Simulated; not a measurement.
**The substitutional impurity P_Ga in GaN (F-43m) at charge 0**

Aim: the structure, spin and electronic states of P_Ga in GaN (F-43m) with charge 0. The model is a cell of 54 host atoms with 1 Ga taken out and 1 P put in.

Main program and level: unnamed code; plane-wave PAW DFT, r2SCAN; relaxation and single points of a defect supercell.

### Step 1. The structure

The cell holds 54 atoms: 26 Ga, 27 N and 1 P. Cell: a = 9.542 Å, b = 9.542 Å, c = 9.542 Å, α = 60.0°, β = 60.0°, γ = 60.0°. It derives from GaN (space group F-43m). Nearest the centre at fractional (0.333, 0.667, 0.667): P35 at 0.00 Å, N30 at 1.95 Å, N18 at 1.95 Å, N34 at 1.95 Å, N36 at 1.95 Å, Ga33 at 3.18 Å, Ga51 at 3.18 Å, Ga29 at 3.18 Å.

As a file:

```xyz
54
Lattice="0.0000 6.7473 6.7473 6.7473 0.0000 6.7473 6.7473 6.7473 0.0000" Properties=species:S:1:pos:R:3 pbc="T T T"
Ga    0.0000    0.0000    0.0000
N     1.1245    1.1245    1.1245
Ga    2.2491    2.2491    0.0000
N     3.3736    3.3736    1.1245
Ga    4.4982    4.4982    0.0000
N     5.6227    5.6227    1.1245
Ga    2.2491    0.0000    2.2491
N     3.3736    1.1245    3.3736
Ga    4.4982    2.2491    2.2491
N     5.6227    3.3736    3.3736
Ga    6.7473    4.4982    2.2491
N     7.8718    5.6227    3.3736
Ga    4.4982    0.0000    4.4982
N     5.6227    1.1245    5.6227
Ga    6.7473    2.2491    4.4982
N     7.8718    3.3736    5.6227
Ga    8.9964    4.4982    4.4982
N    10.1209    5.6227    5.6227
Ga    0.0000    2.2491    2.2491
N     1.1245    3.3736    3.3736
Ga    2.2491    4.4982    2.2491
N     3.3736    5.6227    3.3736
Ga    4.4982    6.7473    2.2491
N     5.6227    7.8718    3.3736
Ga    2.2491    2.2491    4.4982
N     3.3736    3.3736    5.6227
Ga    4.4982    4.4982    4.4982
N     5.6227    5.6227    5.6227
Ga    6.7473    6.7473    4.4982
N     7.8718    7.8718    5.6227
Ga    4.4982    2.2491    6.7473
N     5.6227    3.3736    7.8718
Ga    6.7473    4.4982    6.7473
N     7.8718    5.6227    7.8718
P     8.9964    6.7473    6.7473
N    10.1209    7.8718    7.8718
Ga    0.0000    4.4982    4.4982
N     1.1245    5.6227    5.6227
Ga    2.2491    6.7473    4.4982
N     3.3736    7.8718    5.6227
Ga    4.4982    8.9964    4.4982
N     5.6227   10.1209    5.6227
Ga    2.2491    4.4982    6.7473
N     3.3736    5.6227    7.8718
Ga    4.4982    6.7473    6.7473
N     5.6227    7.8718    7.8718
Ga    6.7473    8.9964    6.7473
N     7.8718   10.1209    7.8718
Ga    4.4982    4.4982    8.9964
N     5.6227    5.6227   10.1209
Ga    6.7473    6.7473    8.9964
N     7.8718    7.8718   10.1209
Ga    8.9964    8.9964    8.9964
N    10.1209   10.1209   10.1209
```

Known beforehand: the electronic dielectric constant, 6.00, and the static one, 10.56, computed on the host (DFPT, PBEsol, on the r2SCAN cell), and a cell off the functional's own equilibrium shifts the ionic part.

The cell's shortest repeat is 9.5 Å.

### Step 2. Relaxing the atoms, r2SCAN

Each atom starts 0.05 Å or so off its site in a random direction: a symmetric start keeps its symmetry, and would miss off-centre moves and Jahn–Teller distortions. Forces are taken on a 2×2×2 shifted mesh.

The input, q0.relax/input.yaml:

```yaml
crystal:
  lattice:
    - [0.0, 2.24909694, 2.24909694]
    - [2.24909694, 0.0, 2.24909694]
    - [2.24909694, 2.24909694, 0.0]
  atoms:
    - { symbol: Ga, position: [0.0, 0.0, 0.0] }
    - { symbol: "N", position: [0.25, 0.25, 0.25] }
  supercell: [3, 3, 3]
  defects: [{ substitution: { at: 34, symbol: P } }]
basis:
  ecutwfc: 500
  xc_grid: 2
hamiltonian:
  xc: r2scan
  pseudopotentials: { kind: paw, paw: { folder: soft_1 } }
kpoints:
  mp_grid: { grid: [2, 2, 2], shift: [0.5, 0.5, 0.5] }
scf:
  occupations: { method: fixed }
  max_iter: 100
output:
  forces: true
  charged_corrections: { epsilon: 6.0, static_epsilon: 10.56 }
relax:
  f_tol: 0.02
  max_steps: 80
  random_displacement: { amplitude: 0.05, seed: 6652 }
checkpoint:
  write: "../q0.relax.run"
  compress: false
  write_wavefunctions: true
  write_every: 100000
```

Launch:

```
$ dft run input.yaml --threads 4 --pin off --max-ram 15073MiB --backend cpu --events-out ev --progress --plain --runs-dir out
```

Numbers of over 12 decimals in the logs are rounded to 6 here.

The program printed:

```text
[... repeated set-up lines and file paths are left out, and long positions are rounded to six places ...]
Engine: dft, aarch64-unknown-linux-gnu
Pseudopotentials: kind: paw
Pseudopotential: Ga, paw, valence charge 13, recommended cutoff 500 eV (meta_gga), soft_1/Ga.paw
Pseudopotential: N, paw, valence charge 5, recommended cutoff 500 eV (meta_gga), soft_1/N.paw
Pseudopotential: P, paw, valence charge 5, recommended cutoff 500 eV (meta_gga), soft_1/P.paw
Functional definition: r2SCAN
  parameter k0 = 0.174
  parameter k1 = 0.065
  parameter a1 = 4.9479
  exchange = r2scan_x(k0 = k0, k1 = k1, a1 = a1)
  correlation = r2scan_c
Crystal: 54 atoms, lattice volume = 614.353 Å³
Basis set: ecut = 500 eV, 15593 PW (Γ), exchange–correlation on 144×144×144 points (8 copies of the dense FFT grid, shifted against one another)
Bands: 293, of which v1, the nominal top of the filled ones, is band 239 counted from 1 (238 counted from 0)
Symmetry: 1 space group operations
k-points: 4 of 8 (time reversal used)
Non-local potential: Ga, projectors of the file, l = 0: 2, l = 1: 2, l = 2: 3, l = 3: 1
Non-local potential: N, projectors of the file, l = 0: 2, l = 1: 2, l = 2: 1
Non-local potential: P, projectors of the file, l = 0: 2, l = 1: 2, l = 2: 1
PAW form: soft (Blöchl's): semilocal exchange-correlation on the pseudo side does not see the compensation charge
PAW frozen core: Ga, regenerated for the run's functional (the file was generated under x = pbe(κ = 0.804, μ = 0.219515), c = pbe(β = 0.066725))
PAW frozen core: N, regenerated for the run's functional (the file was generated under x = pbe(κ = 0.804, μ = 0.219515), c = pbe(β = 0.066725))
PAW frozen core: P, regenerated for the run's functional (the file was generated under x = pbe(κ = 0.804, μ = 0.219515), c = pbe(β = 0.066725))
PAW one-centre angular grid: Ga, 590 points (default); XC on 160 Gauss nodes
PAW one-centre angular grid: N, 302 points (default); XC on 160 Gauss nodes
PAW one-centre angular grid: P, 302 points (default); XC on 160 Gauss nodes
Initial density: superposition of atomic densities (chi_scale 0.1, normalization cell, long waves kept (reshape's long-wave potential 0.19 eV rms))
Initial wavefunctions: pseudopotential atomic-orbital guess
Functional: x = r2scan, c = r2scan; τ floored in thin density (d = 2e-4 eV/Å³)
SCF iter   1: F=—  HF=-109740.570007 eV  |F-HF|=—  |Δ(HF+E_count)|=         —  Δρ=1.17e-1  dr2=8.04e1  dr2_τ=7.82e0  ethr=3.10e-3  ⟨swp⟩=5.0  Hψ=3170  notcnv=0  defer=201
preconditioner: auto → Resta (q_TF=auto, 2.617 Å⁻¹)  ε∞=4.4  [insulator: Δε(μ)=0.528 eV  Ē_g=17.772 eV  n_scr=168 (ndim 8)  ℏωp=32.8 eV  f_vac=0.000  ε∞_Penn≈4.4]
SCF iter   2: F=—  HF=-109724.170191 eV  |F-HF|=—  |Δ(HF+E_count)|=    1.64e1  Δρ=5.20e-2  dr2=9.40e0  dr2_τ=1.19e0  ethr=3.10e-3  ⟨swp⟩=3.0  Hψ=2268  notcnv=0  defer=203
SCF iter   3: F=—  HF=-109724.928814 eV  |F-HF|=—  |Δ(HF+E_count)|=   7.59e-1  Δρ=2.10e-2  dr2=2.03e0  dr2_τ=1.58e-1  ethr=1.97e-3  ⟨swp⟩=2.0  Hψ=1455  notcnv=0  defer=204
SCF iter   4: F=—  HF=-109724.867565 eV  |F-HF|=—  |Δ(HF+E_count)|=   6.12e-2  Δρ=7.42e-3  dr2=3.93e-1  dr2_τ=6.96e-2  ethr=4.24e-4  ⟨swp⟩=3.2  Hψ=1959  notcnv=0  defer=208
SCF iter   5: F=—  HF=-109724.832605 eV  |F-HF|=—  |Δ(HF+E_count)|=   3.50e-2  Δρ=2.75e-3  dr2=2.73e-2  dr2_τ=1.63e-3  ethr=8.23e-5  ⟨swp⟩=3.0  Hψ=2245  notcnv=0  defer=208
SCF iter   6: F=—  HF=-109724.850128 eV  |F-HF|=—  |Δ(HF+E_count)|=   1.75e-2  Δρ=8.93e-4  dr2=5.84e-3  dr2_τ=5.94e-4  ethr=5.71e-6  ⟨swp⟩=2.8  Hψ=1948  notcnv=0  defer=208
SCF iter   7: F=—  HF=-109724.849018 eV  |F-HF|=—  |Δ(HF+E_count)|=   1.11e-3  Δρ=2.08e-4  dr2=2.69e-4  dr2_τ=2.61e-5  ethr=1.22e-6  ⟨swp⟩=2.8  Hψ=1945  notcnv=0  defer=208
SCF iter   8: F=—  HF=-109724.849171 eV  |F-HF|=—  |Δ(HF+E_count)|=   1.53e-4  Δρ=8.12e-5  dr2=3.89e-5  dr2_τ=5.19e-6  ethr=5.63e-8  ⟨swp⟩=3.0  Hψ=1967  notcnv=0  defer=208
SCF iter   9: F=-109724.849185 eV  HF=-109724.849186 eV  |F-HF|=1.71e-6  |Δ(HF+E_count)|=   1.57e-5  Δρ=3.30e-5  dr2=5.73e-6  dr2_τ=6.71e-7  ethr=2.09e-9  ⟨swp⟩=5.0  Hψ=3954  notcnv=0
SCF 1 converged in 9 iterations: F = -109724.849185 eV  dr2 = 5.73e-6
  greatest PAW one-centre occupation: 0.994 electrons in one spin orbital (limit 2), on the Ga atom at site 0 (counted from 0), in its partial waves of l = 2
relax step   1: F+E_penalty+E_count = -109724.84918478 eV  Δ(F+E_penalty+E_count) = +0.000e0 eV  max|allowed force component| = 1.455e0 eV/Å  Δτ_max = 0.0000 Å  (9 SCF iters, dr2 threshold 1.00e-5 eV, accepted)
[... the SCF cycles and remarks between the steps are left out from here to the last step ...]
relax step   2: F+E_penalty+E_count = -109725.69107654 eV  Δ(F+E_penalty+E_count) = -8.419e-1 eV  max|allowed force component| = 8.113e-1 eV/Å  Δτ_max = 0.0467 Å  (7 SCF iters, dr2 threshold 1.00e-4 eV, accepted)
relax step   3: F+E_penalty+E_count = -109726.09408830 eV  Δ(F+E_penalty+E_count) = -4.030e-1 eV  max|allowed force component| = 7.377e-1 eV/Å  Δτ_max = 0.1708 Å  (7 SCF iters, dr2 threshold 4.11e-5 eV, accepted)
relax step   4: F+E_penalty+E_count = -109726.22099112 eV  Δ(F+E_penalty+E_count) = -1.269e-1 eV  max|allowed force component| = 8.834e-1 eV/Å  Δτ_max = 0.1952 Å  (6 SCF iters, dr2 threshold 1.00e-4 eV, accepted)
relax step   5: F+E_penalty+E_count = -109726.32694670 eV  Δ(F+E_penalty+E_count) = -1.060e-1 eV  max|allowed force component| = 4.896e-1 eV/Å  Δτ_max = 0.0755 Å  (6 SCF iters, dr2 threshold 1.00e-4 eV, accepted)
relax step   6: F+E_penalty+E_count = -109726.55110978 eV  Δ(F+E_penalty+E_count) = -2.242e-1 eV  max|allowed force component| = 1.499e0 eV/Å  Δτ_max = 0.1416 Å  (6 SCF iters, dr2 threshold 7.36e-5 eV, accepted)
relax step   7: F+E_penalty+E_count = -109726.80265476 eV  Δ(F+E_penalty+E_count) = -2.515e-1 eV  max|allowed force component| = 1.355e-1 eV/Å  Δτ_max = 0.1179 Å  (6 SCF iters, dr2 threshold 1.00e-4 eV, accepted)
relax step   8: F+E_penalty+E_count = -109726.80827875 eV  Δ(F+E_penalty+E_count) = -5.624e-3 eV  max|allowed force component| = 3.908e-2 eV/Å  Δτ_max = 0.0101 Å  (6 SCF iters, dr2 threshold 1.15e-6 eV, accepted)
relax step   9: F+E_penalty+E_count = -109726.80869002 eV  Δ(F+E_penalty+E_count) = -4.113e-4 eV  max|allowed force component| = 6.545e-2 eV/Å  Δτ_max = 0.0056 Å  (6 SCF iters, accepted)
SCF iter   1: F=—  HF=-109726.808954 eV  |F-HF|=—  |Δ(HF+E_count)|=         —  Δρ=2.78e-4  dr2=2.73e-4  dr2_τ=8.97e-4  ethr=8.21e-7  ⟨swp⟩=4.0  Hψ=2641  notcnv=0  defer=207
SCF iter   2: F=—  HF=-109726.809048 eV  |F-HF|=—  |Δ(HF+E_count)|=   9.39e-5  Δρ=1.43e-4  dr2=7.06e-5  dr2_τ=2.97e-6  ethr=5.72e-8  ⟨swp⟩=2.0  Hψ=2232  notcnv=0  defer=207
SCF iter   3: F=—  HF=-109726.808984 eV  |F-HF|=—  |Δ(HF+E_count)|=   6.42e-5  Δρ=3.97e-5  dr2=7.72e-6  dr2_τ=1.34e-6  ethr=1.48e-8  ⟨swp⟩=2.5  Hψ=1930  notcnv=0  defer=203
SCF iter   4: F=—  HF=-109726.808984 eV  |F-HF|=—  |Δ(HF+E_count)|=   2.90e-7  Δρ=1.13e-5  dr2=5.44e-7  dr2_τ=4.74e-8  ethr=1.62e-9  ⟨swp⟩=2.5  Hψ=1930  notcnv=0  defer=203
SCF iter   5: F=-109726.808984 eV  HF=-109726.808984 eV  |F-HF|=4.73e-8  |Δ(HF+E_count)|=   1.74e-7  Δρ=3.91e-6  dr2=9.32e-8  dr2_τ=7.31e-9  ethr=2.09e-11  ⟨swp⟩=4.8  Hψ=4051  notcnv=0
SCF 10 converged in 5 iterations: F = -109726.808984 eV  dr2 = 9.32e-8
relax step  10: F+E_penalty+E_count = -109726.80898435 eV  Δ(F+E_penalty+E_count) = -2.943e-4 eV  max|allowed force component| = 1.193e-2 eV/Å  Δτ_max = 0.0040 Å  (5 SCF iters, accepted)
NSCF: frozen V_eff on 4 k-points
the band table was solved once a step of the walk had ended and its energy, with any forces and stress, was formed, with the checks that follow a solve (4826 applications of the Hamiltonian). They found nothing against the state; [...]
iter 1 solved again at ethr=1.95e-11 eV; its pass at ethr=3.10e-3 eV (dr2=9.33e-8 eV) is discarded
SCF iter   1: F=—  HF=-109726.808984 eV  |F-HF|=—  |Δ(HF+E_count)|=         —  Δρ=3.91e-6  dr2=9.32e-8  dr2_τ=7.30e-9  ethr=1.95e-11  ⟨swp⟩=1.0  Hψ=3252  notcnv=0
SCF iter   2: F=-109726.808984 eV  HF=-109726.808984 eV  |F-HF|=7.71e-9  |Δ(HF+E_count)|=   8.50e-9  Δρ=2.06e-6  dr2=2.66e-8  dr2_τ=1.34e-9  ethr=1.95e-11  ⟨swp⟩=4.0  Hψ=3613  notcnv=0
SCF 11 converged in 2 iterations: F = -109726.808984 eV  dr2 = 2.66e-8
NSCF: frozen V_eff on 4 k-points
the band table was solved once a step of the walk had ended and its energy, with any forces and stress, was formed, with the checks that follow a solve (3553 applications of the Hamiltonian). They found nothing against the state; [...]
SCF converged after 2 iterations
Free energy (F): -109726.808984 eV
Harris-Foulkes:  -109726.808984 eV  (|F-HF|=7.71e-9)
Internal energy: -109726.808984 eV  (E = F + TS)
E sigma→0 (E₀):  -109726.808984 eV
Fermi energy:    12.969138 eV
--- Per-component energies (eV) ---
  E_band       = -397.077547
  E_kinetic    = 6459.385439
  E_local      = -37358.087636  (includes V_loc(G=0)·N_el)
  E_nonlocal   = -1319.467280
  E_hartree    = 23586.818515
  E_xc         = -3142.957145
  E_vxc        = -3796.006518  (∫ρ·V_xc dr)
  E_paw        = -56361.129065  (= ΣΔE_a)
  E_vpaw       = -11763.953058  (= ΣTr[D̂ρ^β])
  E_aug_tail   = 0.000538  (compensation charges beyond the density's cutoff)
  E_vtau       = 207.414306  (kinetic-family band-sum trace: ∫τ·v_τ [+ j·A + Jᵃ·Aᵃ] dr)
  E_ewald      = -41573.503558
  E_core_change = -17.868791  (= ΣΔE_core)
  E_smearing   = -0.000000  (= −TS)
  E_closure    = -0.000000  (closes the sum)
  Σ components = -109726.808984   (vs F -109726.808984, Δ=0.00e0)
--- Forces (eV/Å), atoms counted from 1 ---
  atom   1  Ga     0.00054754     0.00044952     0.00081868
  atom   2  N      0.00029497    -0.00007467    -0.00037096
  [... 14 atoms left out ...]
  atom  17  Ga    -0.00106679     0.00245321     0.00389001
  atom  18  N     -0.00595875    -0.00041483     0.00129429
  [... 6 atoms left out ...]
  atom  25  Ga    -0.00091356    -0.00133086    -0.00000212
  [... 3 atoms left out ...]
  atom  29  Ga     0.00244828    -0.00099779     0.00342557
  atom  30  N     -0.00301380    -0.00471340    -0.00069309
  [... 2 atoms left out ...]
  atom  33  Ga     0.00580280     0.00575589    -0.00035407
  atom  34  N      0.00327162     0.00149883    -0.00522738
  atom  35  P     -0.00879164    -0.01188241    -0.00220645
  atom  36  N      0.00256202     0.00142021     0.00452271
  [... 10 atoms left out ...]
  atom  47  Ga     0.00059174    -0.00259266    -0.00077359
  [... 7 atoms left out ...]
  max |Σ_I F_I| component: 4.44e-3 eV/Å
--- Band table (eV) ---
  k-point 0: bands = ["-9.2264", "-7.1244", "-6.8061", "-6.7640", [... 285 left out ...] "18.8045", "18.9213", "19.1129", "19.1132"]
  k-point 1: bands = ["-9.2218", "-7.0356", "-6.8969", "-6.7985", [... 285 left out ...] "18.4098", "18.8243", "18.9701", "19.1226"]
  [... further k-points left out ...]
--- Relaxed structure (10 steps of the walk, 10 accepted, 0 SCFs on fresh bases) ---
  F+E_penalty+E_count = -109726.80898435 eV   max|allowed force component| = 1.193e-2 eV/Å
  atoms:
    - { symbol: Ga, position: [-0.000641, 0.000677, -0.000101] }
    - { symbol: N, position: [0.082778, 0.083709, 0.082927] }
    [... 14 atoms left out ...]
    - { symbol: Ga, position: [0.001261, 0.665115, 0.664352] }
    - { symbol: N, position: [0.115693, 0.739389, 0.738645] }
    [... 6 atoms left out ...]
    - { symbol: Ga, position: [0.331685, 0.334813, 0.001119] }
    [... 3 atoms left out ...]
    - { symbol: Ga, position: [0.331616, 0.334757, 0.664352] }
    - { symbol: N, position: [0.405877, 0.449215, 0.738647] }
    [... 2 atoms left out ...]
    - { symbol: Ga, position: [0.331611, 0.665119, 0.333970] }
    - { symbol: N, position: [0.405896, 0.739386, 0.448425] }
    - { symbol: P, position: [0.333334, 0.666831, 0.666087] }
    - { symbol: N, position: [0.406059, 0.739552, 0.738824] }
    [... 10 atoms left out ...]
    - { symbol: Ga, position: [0.668398, 0.334793, 0.664421] }
    [... 7 atoms left out ...]
```

Elapsed: 8.7 min, on 4 threads of Arm Neoverse V1, shared host; peak memory 5.2 GiB.

The steps of the relaxation:

```csv
step,energy less that of the first step (eV),largest force component (eV/Å)
1,0.0000,1.4550
2,-0.8419,0.8113
3,-1.2449,0.7377
4,-1.3718,0.8834
5,-1.4778,0.4896
6,-1.7019,1.4993
7,-1.9535,0.1355
8,-1.9591,0.0391
9,-1.9595,0.0655
10,-1.9598,0.0119
```

The atoms that moved most (Å, from the sites as typed, ahead of the random displacement, the mean shift of all atoms taken out):

```
atom      dx      dy      dz  length
 N30   0.147  -0.145   0.146   0.253
 N34   0.146   0.146  -0.145   0.253
 N18  -0.145   0.146   0.146   0.253
 N36  -0.142  -0.142  -0.143   0.247
Ga31   0.001   0.001  -0.023   0.023
Ga23   0.001  -0.023   0.001   0.023
Ga53  -0.023   0.001   0.001   0.023
Ga33  -0.003  -0.003  -0.023   0.023
```

The largest force component ends at 0.0119 eV/Å, within the tolerance of 0.02 eV/Å. The energy fell by 1.96 eV, counted from the randomly displaced start.

Neighbours of P35 at the end:

| atom | distance (Å) |
| --- | --- |
| N30 | 1.695 |
| N18 | 1.696 |
| N34 | 1.696 |
| N36 | 1.700 |
| Ga31 | 3.182 |
| Ga23 | 3.182 |
| Ga53 | 3.182 |
| Ga25 | 3.183 |
| Ga13 | 3.183 |
| Ga47 | 3.183 |
| Ga5 | 3.183 |
| Ga51 | 3.183 |
| Ga21 | 3.184 |
| Ga17 | 3.185 |
| Ga29 | 3.185 |
| Ga33 | 3.186 |

[end of part 1 of 2]

[Logs are printed without paths, hosts, clocks, repeated set-up lines and the standing remarks that a program may print on its own settings, such as how far it seeks lower states.]

[Hosts, paths, dates, database ids (printed as entryN), source tags and the programs' standing remarks are cut or masked in the printed files.]

[A defect's name tells the site on which it was built; relaxed atoms can leave that site.]

[For some hosts the program warned that the k-mesh of the response run may be too coarse for force constants and the static dielectric constant; such warnings are not shown here.]
